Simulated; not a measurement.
Consider Si2N2O (Sinoite).

It takes space group Cmc2_1 (No. 36, orthorhombic). Conventional cell: a = 8.869 Å, b = 5.493 Å, c = 4.849 Å, α = 90.00°, β = 90.00°, γ = 90.00°. Nearest to Si lie 1 O at 1.62 Å and 3 N at 1.72 Å. Nearest to N lie 3 Si at 1.72 Å. Nearest to O lie 2 Si at 1.62 Å. Farther neighbours and most contacts between anions are not listed.

```yaml
crystal:
  lattice:
    - [4.43450, -2.74650, 0.00000]
    - [4.43450, 2.74650, 0.00000]
    - [0.00000, 0.00000, 4.84900]
  atoms:
    - { symbol: Si, position: [0.02686, 0.32739, 0.27561] }
    - { symbol: Si, position: [0.97314, 0.67261, 0.77561] }
    - { symbol: Si, position: [0.67261, 0.97314, 0.27561] }
    - { symbol: Si, position: [0.32739, 0.02686, 0.77561] }
    - { symbol: N, position: [0.09596, 0.34300, 0.61977] }
    - { symbol: N, position: [0.90404, 0.65700, 0.11977] }
    - { symbol: N, position: [0.65700, 0.90404, 0.61977] }
    - { symbol: N, position: [0.34300, 0.09596, 0.11977] }
    - { symbol: O, position: [0.79221, 0.20779, 0.22523] }
    - { symbol: O, position: [0.20779, 0.79221, 0.72523] }
```

Geometry: measured cell, ions relaxed with LDA. The runs that relaxed it are not among those shown.

Gaps computed with an electronic-structure code without a self-energy: LDA 4.94 eV and PBE0 7.38 eV.

Estimate the G0W0@LDA gap with 4×4×4 mesh, 647 empty bands, screening to 180 eV, PAW set soft_1 files.

About 7.05 eV: on its mesh the run moves the gap from 4.94 eV by +2.11 eV. Among the scalar-relativistic levels given, PBE0 is nearest (+0.33 eV). Bands and cutoff are finite, so the gap is not at the basis limit. The miss can reach some tenths of an eV and take either sign; the mesh is an error of its own.

Run times and hardware (Si2N2O, 10 atoms, cutoff 420 eV), all on 1 × NVIDIA H100 80GB HBM3 (shared by up to 6 runs) with 3 threads of AMD EPYC 7R13 (Zen 3), shared host:

| run | level | k-mesh | empty bands | screening cutoff | frequencies | wall time |
| --- | --- | --- | --- | --- | --- | --- |
| SCF and bands | LDA | 6×6×6 | – | – | – | 10 s |
| G0W0 | LDA | 4×4×4 | 647 | 180 eV | contour deformation | 1.9 min |
| SCF and bands | PBE0 | 4×4×4 | – | – | – | 48 s |

[Paths, hosts, dates, memory and timing lines, banners, echoed tables and standing remarks are left out of the program output.]

[Logs are printed without paths, hosts, clocks, repeated set-up lines and the standing remarks that a program may print on its own settings, such as how far it seeks lower states.]

[Runs of the session that timed out or met a known fault of the program may be left out.]

[Cells called generated may have been cut or substituted from an entry of the Crystallography Open Database or the Materials Project.]

[Hosts, paths, dates, database ids (printed as entryN), source tags and the programs' standing remarks are cut or masked in the printed files.]
